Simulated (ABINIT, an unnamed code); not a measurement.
# Quasiparticle gap of F (C2/c) in ABINIT, part 2 of 3

Wanted: ground state, empty states, screening and self-energy for F (C2/c).

ABINIT 10.8.3; LDA and many-body steps on it, plane waves. Known limits of the many-body steps: not at the basis limit; coarse k mesh.

So far. Step 2 (Ground state): The gap is direct, at Γ.

## (3) Bands along the symmetry lines

Level of this step: DFT, LDA, plane waves, norm-conserving pseudopotentials (ABINIT).

The cheap functional maps the bands first; the places of the edges decide which points the dearer methods must see.

Input file run.abi:

```
acell 3*1.0 Angstrom
rprim 
  2.556322424600 -1.584027248600 -0.000000000000
  2.556322424600 1.584027248600 -0.000000000000
  -0.562110604000 -0.000000000000 6.597708898900
ntypat 1
znucl 9
natom 4
typat 1 1 1 1
xred 
  0.595832880000 0.915335970000 0.597955500000
  0.084664030000 0.404167120000 0.902044500000
  0.404167120000 0.084664030000 0.402044500000
  0.915335970000 0.595832880000 0.097955500000
pp_dirpath "pseudos"
pseudos "F.upf"
ecut 36
iscf -2
irdden 1
kptopt 0
nkpt 76
kpt 
  0.00000000 0.00000000 0.00000000
  -0.04333607 0.04333607 0.00000000
  -0.08667214 0.08667214 0.00000000
  -0.13000821 0.13000821 0.00000000
  -0.17334427 0.17334427 0.00000000
  -0.21668034 0.21668034 0.00000000
  -0.26001641 0.26001641 0.00000000
  -0.30335248 0.30335248 0.00000000
  -0.34668855 0.34668855 -0.00000000
  -0.65331145 -0.34668855 0.00000000
  -0.63414752 -0.36585248 0.00000000
  -0.61498359 -0.38501641 0.00000000
  -0.59581966 -0.40418034 0.00000000
  -0.57665572 -0.42334427 0.00000000
  -0.55749179 -0.44250821 0.00000000
  -0.53832786 -0.46167214 0.00000000
  -0.51916393 -0.48083607 0.00000000
  -0.50000000 -0.50000000 0.00000000
  -0.43750000 -0.43750000 0.00000000
  -0.37500000 -0.37500000 0.00000000
  -0.31250000 -0.31250000 0.00000000
  -0.25000000 -0.25000000 0.00000000
  -0.18750000 -0.18750000 0.00000000
  -0.12500000 -0.12500000 0.00000000
  -0.06250000 -0.06250000 0.00000000
  0.00000000 0.00000000 0.00000000
  -0.06250000 -0.06250000 0.06250000
  -0.12500000 -0.12500000 0.12500000
  -0.18750000 -0.18750000 0.18750000
  -0.25000000 -0.25000000 0.25000000
  -0.31250000 -0.31250000 0.31250000
  -0.37500000 -0.37500000 0.37500000
  -0.43750000 -0.43750000 0.43750000
  -0.50000000 -0.50000000 0.50000000
  -0.51995611 -0.48004389 0.50000000
  -0.53991223 -0.46008777 0.50000000
  -0.55986834 -0.44013166 0.50000000
  -0.57982446 -0.42017554 0.50000000
  -0.59978057 -0.40021943 0.50000000
  -0.61973668 -0.38026332 0.50000000
  -0.63969280 -0.36030720 0.50000000
  -0.65964891 -0.34035109 0.50000000
  -0.34035109 0.34035109 0.50000000
  -0.29780720 0.29780720 0.50000000
  -0.25526332 0.25526332 0.50000000
  -0.21271943 0.21271943 0.50000000
  -0.17017555 0.17017555 0.50000000
  -0.12763166 0.12763166 0.50000000
  -0.08508777 0.08508777 0.50000000
  -0.04254389 0.04254389 0.50000000
  0.00000000 0.00000000 0.50000000
  0.00000000 0.00000000 0.43750000
  0.00000000 0.00000000 0.37500000
  0.00000000 0.00000000 0.31250000
  0.00000000 0.00000000 0.25000000
  0.00000000 0.00000000 0.18750000
  0.00000000 0.00000000 0.12500000
  0.00000000 0.00000000 0.06250000
  0.00000000 0.00000000 0.00000000
  -0.50000000 0.00000000 0.50000000
  -0.43750000 0.00000000 0.43750000
  -0.37500000 0.00000000 0.37500000
  -0.31250000 0.00000000 0.31250000
  -0.25000000 0.00000000 0.25000000
  -0.18750000 0.00000000 0.18750000
  -0.12500000 0.00000000 0.12500000
  -0.06250000 0.00000000 0.06250000
  0.00000000 0.00000000 0.00000000
  -0.06250000 0.00000000 0.00000000
  -0.12500000 0.00000000 0.00000000
  -0.18750000 0.00000000 0.00000000
  -0.25000000 0.00000000 0.00000000
  -0.31250000 0.00000000 0.00000000
  -0.37500000 0.00000000 0.00000000
  -0.43750000 0.00000000 0.00000000
  -0.50000000 0.00000000 0.00000000
istwfk *1
nband 21
nbdbuf 2
tolwfr 1e-08
nstep 40
prtwf 0
prtvol 0
indata_prefix "in"
outdata_prefix "out"
tmpdata_prefix "tmp"
```

Started as:

```
$ OMP_NUM_THREADS=1 mpirun -n 4 abinit run.abi > log
```

Numbers of over 12 decimals in the logs are rounded to 6 here.

The program printed:

```text
.Version 10.8.3 of ABINIT. v10.8.2 released Aug 2026.

 Symmetries : space group C2/c (# 15); Bravais mC (1-face-center monocl.)
[... echo of the input left out ...]
== DATASET  1 ==================================================================
-   mpi_nproc: 4, omp_nthreads: 1 (-1 if OMP is not activated)

--- !DatasetInfo
iteration_state: {dtset: 1, }
dimensions: {natom: 4, nkpt: 76, mband: 21, nsppol: 1, nspinor: 1, nspden: 1, mpw: 3742, }
cutoff_energies: {ecut:  36.0, pawecutdg:  -1.0, }
electrons: {nelect:   2.80000000E+01, charge:   0.00000000E+00, occopt:   1.00000000E+00, tsmear:   1.00000000E-02, }

 Real(R)+Recip(G) space primitive vectors, cartesian coordinates (Bohr,Bohr^-1):
 R(1)=  4.8307493 -2.9933777  0.0000000  G(1)=  0.1035036 -0.1670354  0.0088183
 R(2)=  4.8307493  2.9933777  0.0000000  G(2)=  0.1035036  0.1670354  0.0088183
 R(3)= -1.0622351  0.0000000 12.4678629  G(3)=  0.0000000  0.0000000  0.0802062
 Unit cell volume ucvol=  3.6057700E+02 bohr^3
 Angles (23,13,12)=  9.41380476E+01  9.41380476E+01  6.35689171E+01 degrees

 getcut: wavevector=  0.0000  0.0000  0.0000  ngfft=  32  32  72
         ecut(hartree)=     36.000   => boxcut(ratio)=   2.08502

--- Pseudopotential description ------------------------------------------------
- F Generated using ONCVPSP code by D. R. Hamann
-  9.00000   7.00000  201202                  znucl, zion, pspdat
12 -1012 2 -1 824                             pspcod,pspxc,lmax,lloc,mmax
     nproj     2     2     1
  pspatm : epsatm=    4.94580260
         --- l  ekb(1:nproj) -->
             0    6.487052    1.061847
             1   -4.029087   -1.312559
             2   -2.364936
 pspatm: atomic psp has been read  and splines computed

--------------------------------------------------------------------------------

================================================================================
 prteigrs : about to open file out_EIG
 Non-SCF case, kpt    1 (  0.00000  0.00000  0.00000), residuals and eigenvalues=
  4.77E-09  5.48E-09  3.38E-09  1.76E-09  1.72E-09  6.44E-09  3.46E-09  5.31E-09
  1.67E-09  1.80E-09  2.79E-09  4.51E-09  6.81E-09  4.24E-09  7.92E-09  5.73E-09
  6.06E-10  2.44E-09  2.31E-09  9.22E-09  4.18E-07
 -1.0660E+00 -1.0586E+00 -8.3439E-01 -8.1244E-01 -4.1400E-01 -3.7132E-01
 -2.7287E-01 -2.6985E-01 -2.6577E-01 -2.6390E-01 -1.6903E-01 -1.5694E-01
 -1.5211E-01 -1.4995E-01 -6.3657E-02 -2.2380E-02  1.9401E-01  2.8246E-01
  3.2920E-01  5.4936E-01  6.0336E-01
 Non-SCF case, kpt    2 ( -0.04334  0.04334  0.00000), residuals and eigenvalues=
  3.58E-09  5.21E-09  4.39E-09  8.38E-09  4.92E-09  2.87E-09  9.02E-09  2.45E-09
[...]
5.85E-10  7.96E-10  2.12E-09  2.50E-09  1.64E-04
[...]
Non-SCF case, kpt    3 ( -0.08667  0.08667  0.00000), residuals and eigenvalues=
[...]
1.98E-09  9.36E-09  2.09E-09  3.37E-06  5.98E-06
[...]
Non-SCF case, kpt   75 ( -0.43750  0.00000  0.00000), residuals and eigenvalues=
[...]
Non-SCF case, kpt   76 ( -0.50000  0.00000  0.00000), residuals and eigenvalues=
[...]
-3.1066E-01 -3.1036E-01 -2.7551E-01 -2.7472E-01 -1.7457E-01 -1.7265E-01
 -1.5661E-01 -1.5514E-01 -3.7761E-02 -3.7120E-02  3.7069E-01  3.7261E-01
[...]
--- !ResultsGS
iteration_state: {dtset: 1, }
comment   : Summary of ground state results
lattice_vectors:
- [  4.8307493,  -2.9933777,  -0.0000000, ]
- [  4.8307493,   2.9933777,  -0.0000000, ]
- [ -1.0622351,  -0.0000000,  12.4678629, ]
lattice_lengths: [   5.68300,    5.68300,   12.51303, ]
lattice_angles: [ 94.138,  94.138,  63.569, ] # degrees, (23, 13, 12)
lattice_volume:   3.6057700E+02
convergence: {deltae:  0.000E+00, res2:  0.000E+00, residm:  9.997E-09, diffor:  0.000E+00, }
etotal    :  -9.79315764E+01
entropy   :   0.00000000E+00
fermie    :  -1.49948339E-01
cartesian_stress_tensor: null
pressure_GPa: null
xred      :
- [  5.9583E-01,   9.1534E-01,   5.9796E-01,  F]
- [  8.4664E-02,   4.0417E-01,   9.0204E-01,  F]
- [  4.0417E-01,   8.4664E-02,   4.0204E-01,  F]
- [  9.1534E-01,   5.9583E-01,   9.7956E-02,  F]
cartesian_forces: null
force_length_stats: {min: null, max: null, mean: null, }

 Integrated electronic density in atomic spheres:
 ------------------------------------------------
 Atom  Sphere_radius  Integrated_density
[...]
================================================================================

 ----iterations are completed or convergence reached----

 Mean square residual over all n,k,spin=   42.729E-10; max=  99.965E-10
 reduced coordinates (array xred) for    4 atoms
[...]
0.404167120000      0.084664030000      0.402044500000
       0.915335970000      0.595832880000      0.097955500000

 cartesian coordinates (angstrom) at end:
    1      3.526918     0.506102     3.945136
    2      0.742561     0.506102     5.951427
    3      1.023617    -0.506102     2.652573
    4      3.807973    -0.506102     0.646282
 length scales=  1.889726125908  1.889726125908  1.889726125908 bohr
              =  1.000000000000  1.000000000000  1.000000000000 angstroms
 prteigrs : about to open file out_EIG
 Eigenvalues (hartree) for nkpt=  76  k points:
 kpt#   1, nband= 21, wtk=  1.00000, kpt=  0.0000  0.0000  0.0000 (reduced coord)
[...]
kpt#   2, nband= 21, wtk=  1.00000, kpt= -0.0433  0.0433  0.0000 (reduced coord)
[...]
kpt#   3, nband= 21, wtk=  1.00000, kpt= -0.0867  0.0867  0.0000 (reduced coord)
[...]
kpt#  75, nband= 21, wtk=  1.00000, kpt= -0.4375  0.0000  0.0000 (reduced coord)
[...]
0.34078    0.40091    0.41732    0.43334    0.47379
 kpt#  76, nband= 21, wtk=  1.00000, kpt= -0.5000  0.0000  0.0000 (reduced coord)
  -1.05582   -1.05560   -0.82170   -0.82119   -0.39546   -0.39478   -0.31066   -0.31036
  -0.27551   -0.27472   -0.17457   -0.17265   -0.15661   -0.15514   -0.03776   -0.03712
   0.37069    0.37261    0.44017    0.44787    0.45357

== END DATASET(S) ==============================================================
================================================================================

 -outvars: echo values of variables after computation  --------
            nband          21
             nkpt          76
          spgroup          15
 [... the other variables as echoed above ...]

 Calculation completed.
```

Numbers from this step:

```yaml
gap: 2.348 eV
k_of_the_valence_top: 0, 0, 0
k_of_the_conduction_bottom: 0, 0, 0
least_direct_gap: 2.348 eV
```

The gap is 2.348 eV, as in the run before at this level.

Electronic bands along the path, in eV, zero at the top of the highest filled band:

```
     point  band 11  band 12  band 13  band 14  band 15  band 16  band 17  band 18
         Γ    -0.52    -0.19    -0.06     0.00     2.35     3.47     9.36    11.77
   halfway    -0.41    -0.41    -0.27    -0.12     2.73     3.29    11.49    13.87
         C    -0.80    -0.59    -0.33    -0.19     2.87     3.22    14.70    15.41
jump to C2    -0.80    -0.59    -0.33    -0.19     2.87     3.22    14.70    15.41
   halfway    -0.97    -0.64    -0.31    -0.18     2.71     3.34    14.38    15.47
        Y2    -1.04    -0.68    -0.32    -0.18     2.65     3.38    14.30    15.14
   halfway    -0.58    -0.55    -0.21    -0.13     2.53     3.43    11.18    13.39
         Γ    -0.52    -0.19    -0.06     0.00     2.35     3.47     9.36    11.77
   halfway    -0.57    -0.41    -0.30    -0.22     2.64     3.31    11.29    12.98
        M2    -0.64    -0.64    -0.47    -0.47     3.02     3.02    14.67    14.67
   halfway    -0.60    -0.60    -0.42    -0.42     3.02     3.02    14.81    14.81
         D    -0.50    -0.50    -0.35    -0.35     3.01     3.01    15.20    15.20
jump to D2    -0.50    -0.50    -0.35    -0.35     3.01     3.01    15.20    15.20
   halfway    -0.31    -0.31    -0.18    -0.18     2.96     2.96    12.10    12.10
         A    -0.39    -0.39    -0.03    -0.03     2.90     2.90    10.26    10.26
   halfway    -0.49    -0.25    -0.05    -0.01     2.51     3.30     9.61    11.11
         Γ    -0.52    -0.19    -0.06     0.00     2.35     3.47     9.36    11.77
jump to L2    -0.57    -0.51    -0.17    -0.05     2.96     3.02    14.40    14.58
   halfway    -0.46    -0.36    -0.18    -0.08     2.69     3.25    11.10    12.60
         Γ    -0.52    -0.19    -0.06     0.00     2.35     3.47     9.36    11.77
   halfway    -0.48    -0.39    -0.15    -0.11     2.61     3.36    10.95    13.31
        V2    -0.67    -0.62    -0.18    -0.14     3.05     3.07    14.17    14.22
```

## (4) Empty states on the mesh, 4×4×2 mesh, 108 bands

The sums over transitions need many empty states on a uniform mesh; this step solves for them.

Input file run.abi:

```
acell 3*1.0 Angstrom
rprim 
  2.556322424600 -1.584027248600 -0.000000000000
  2.556322424600 1.584027248600 -0.000000000000
  -0.562110604000 -0.000000000000 6.597708898900
ntypat 1
znucl 9
natom 4
typat 1 1 1 1
xred 
  0.595832880000 0.915335970000 0.597955500000
  0.084664030000 0.404167120000 0.902044500000
  0.404167120000 0.084664030000 0.402044500000
  0.915335970000 0.595832880000 0.097955500000
pp_dirpath "pseudos"
pseudos "F.upf"
ecut 36
ngkpt 4 4 2
nshiftk 1
shiftk 0 0 0
kptopt 1
chksymbreak 0
irdden 1
istwfk *1
nband 108
prtvol 0
optdriver 6
gwr_task "HDIAGO"
paral_kgb 0
occopt 1
indata_prefix "in"
outdata_prefix "out"
tmpdata_prefix "tmp"
```

The program printed:

```text
[banner, memory and clock lines left out]
.Version 10.8.3 of ABINIT. v10.8.2 released Aug 2026.

 Symmetries : space group C2/c (# 15); Bravais mC (1-face-center monocl.)
[... echo of the input left out ...]
== DATASET  1 ==================================================================
-   mpi_nproc: 4, omp_nthreads: 1 (-1 if OMP is not activated)

--- !DatasetInfo
iteration_state: {dtset: 1, }
dimensions: {natom: 4, nkpt: 14, mband: 108, nsppol: 1, nspinor: 1, nspden: 1, mpw: 3742, }
cutoff_energies: {ecut:  36.0, pawecutdg:  -1.0, }
electrons: {nelect:   2.80000000E+01, charge:   0.00000000E+00, occopt:   1.00000000E+00, tsmear:   1.00000000E-02, }

.Using double precision arithmetic; gwpc =  8

- Reading GS density from: in_DEN

--- Pseudopotential description ------------------------------------------------
- F Generated using ONCVPSP code by D. R. Hamann
-  9.00000   7.00000  201202                  znucl, zion, pspdat
12 -1012 2 -1 824                             pspcod,pspxc,lmax,lloc,mmax
     nproj     2     2     1
  pspatm : epsatm=    4.94580260
         --- l  ekb(1:nproj) -->
             0    6.487052    1.061847
             1   -4.029087   -1.312559
             2   -2.364936
 pspatm: atomic psp has been read  and splines computed

   5.53929891E+02                                ecore*ucvol(ha*bohr**3)

 Total charge density [el/Bohr^3]
)     Maximum=    1.6254E+00  at reduced coord.    0.0000    0.4063    0.8889
)     Minimum=    1.8183E-03  at reduced coord.    0.5938    0.2813    0.1944
   Integrated=    2.8000E+01

 === KS gaps after direct diagonalization ===
 Direct band gap semiconductor
 Fundamental gap:     2.348 (eV)
   VBM:    -4.080 (eV) at k: [ 0.0000E+00,  0.0000E+00,  0.0000E+00]
   CBM:    -1.732 (eV) at k: [ 0.0000E+00,  0.0000E+00,  0.0000E+00]
 Direct gap:         2.348 (eV) at k: [ 0.0000E+00,  0.0000E+00,  0.0000E+00]

== END DATASET(S) ==============================================================

 -outvars: echo values of variables after computation  --------
           etotal      0.0000000000E+00
            nband         108
             nkpt          14
          spgroup          15
 [... the other variables as echoed above ...]

 Calculation completed.
```

Numbers from this step:

```
gap                                                           : 2.348 eV
k of the valence top                                          : 0, 0, 0
k of the conduction bottom                                    : 0, 0, 0
least direct gap                                              : 2.348 eV
k points computed                                             : 14
lowest point of the top converged band, above the valence top : 77.6368 eV
```

On this mesh the gap is 2.348 eV.

## (5) Screening, 4×4×2 mesh, 100 bands, screening to 176.9 eV

The RPA dielectric matrix is built and inverted for each q.

This step: RPA screening on LDA, plane waves, norm-conserving pseudopotentials.

run.abi, as its differences from that of step 4:

```diff
@@ -22,10 +22,11 @@
 chksymbreak 0
-irdden 1
 istwfk *1
-nband 108
-prtvol 0
-optdriver 6
-gwr_task "HDIAGO"
-paral_kgb 0
 occopt 1
+irdwfk 1
+optdriver 3
+nband 100
+ecuteps 6.5
+inclvkb 2
+awtr 1
+symchi 1
 indata_prefix "in"
```

The program printed:

```text
.Version 10.8.3 of ABINIT. v10.8.2 released Aug 2026.

 Symmetries : space group C2/c (# 15); Bravais mC (1-face-center monocl.)
[... echo of the input left out ...]
== DATASET  1 ==================================================================
-   mpi_nproc: 4, omp_nthreads: 1 (-1 if OMP is not activated)

--- !DatasetInfo
iteration_state: {dtset: 1, }
dimensions: {natom: 4, nkpt: 14, mband: 100, nsppol: 1, nspinor: 1, nspden: 1, mpw: 3742, }
cutoff_energies: {ecut:  36.0, pawecutdg:  -1.0, }
electrons: {nelect:   2.80000000E+01, charge:   0.00000000E+00, occopt:   1.00000000E+00, tsmear:   1.00000000E-02, }

 SCREENING: Calculation of the susceptibility and dielectric matrices

 Based on a program developped by R.W. Godby, V. Olevano, G. Onida, and L. Reining.
 Incorporated in ABINIT by V. Olevano, G.-M. Rignanese, and M. Torrent.
.Using double precision arithmetic ; gwpc =  8

[... cell and pseudopotentials left out ...]
--------------------------------------------------------------------------------

 ==== K-mesh for the wavefunctions ====
 Number of points in the irreducible wedge :    14
[... list of points left out ...]
 Together with  4 symmetry operations and time-reversal symmetry
 yields    32 points in the full Brillouin Zone.

 ==== Q-mesh for the screening function ====
 Number of points in the irreducible wedge :    14
[... list of points left out ...]
 Together with  4 symmetry operations and time-reversal symmetry
 yields    32 points in the full Brillouin Zone.

 setmesh: FFT mesh size selected  =    24x   24x   48
          total number of points  =        27648

 vcoul_init : cutoff-mode = AUXILIARY_FUNCTION
 q-points for optical limit:   1
     1)      0.000010    0.000020    0.000030

- screening: taking advantage of time-reversal symmetry
- Maximum band index for partially occupied states nbvw = 14
- Remaining bands to be divided among processors   nbcw = 86
- Number of bands treated by each node ~21

 Number of electrons calculated from density =   28.0000; Expected =   28.0000
 average of density, n =  0.077653
 r_s =    1.4541
 omega_plasma =   26.8804 [eV]

 calculating chi0 at frequencies [eV] :
  1    0.000000E+00    0.000000E+00
  2    0.000000E+00    2.688039E+01

--------------------------------------------------------------------------------
  q-point number  1        q = ( 0.000000, 0.000000, 0.000000) [r.l.u.]
--------------------------------------------------------------------------------
[... chi0 elements left out ...]
 For q-point:  0.000010 0.000020 0.000030
  dielectric constant =   2.0679
  dielectric constant without local fields =   2.3877

  Average fulfillment of the sum rule on Im[epsilon] for q-point    1 :     58.60  [%]
[... wings left out ...]
  q-point number  2        q = ( 0.250000, 0.000000, 0.000000) [r.l.u.]
--------------------------------------------------------------------------------
[... chi0 elements left out ...]
  Average fulfillment of the sum rule on Im[epsilon] for q-point    2 :     62.73  [%]

 [... 12 further q-points ...]
```

This step gave:

```yaml
eps_infinity_with_local_fields_on_this_mesh_along_the_program_s_q_direction: 2.068
the_same_without_local_fields: 2.388
plasma_frequency: 26.88 eV
plane_waves_in_the_screening_matrix: 287
```

Local fields lower ε∞ by 13 %. On a Γ-centred mesh this coarse the value itself is usually too large, while a short band sum pulls it down.

(Part 2 of 3 ends here.)

[Paths, hosts, dates, memory and timing lines, banners, echoed tables and standing remarks are left out of the program output.]

[Logs are printed without paths, hosts, clocks, repeated set-up lines and the standing remarks that a program may print on its own settings, such as how far it seeks lower states.]

[Runs of the session that timed out or met a known fault of the program may be left out.]

[Hosts, paths, dates, database ids (printed as entryN), source tags and the programs' standing remarks are cut or masked in the printed files.]

[G0W0 gaps are taken among the corrected bands and points alone; a level outside them can change the order at an edge.]

[Where the unnamed code stands beside ABINIT at settings called matched, ABINIT's density can come from a denser mesh and the files from another edition; pairs whose starting gaps differed by over 0.03 eV were left out, so agreement reads better than it is.]
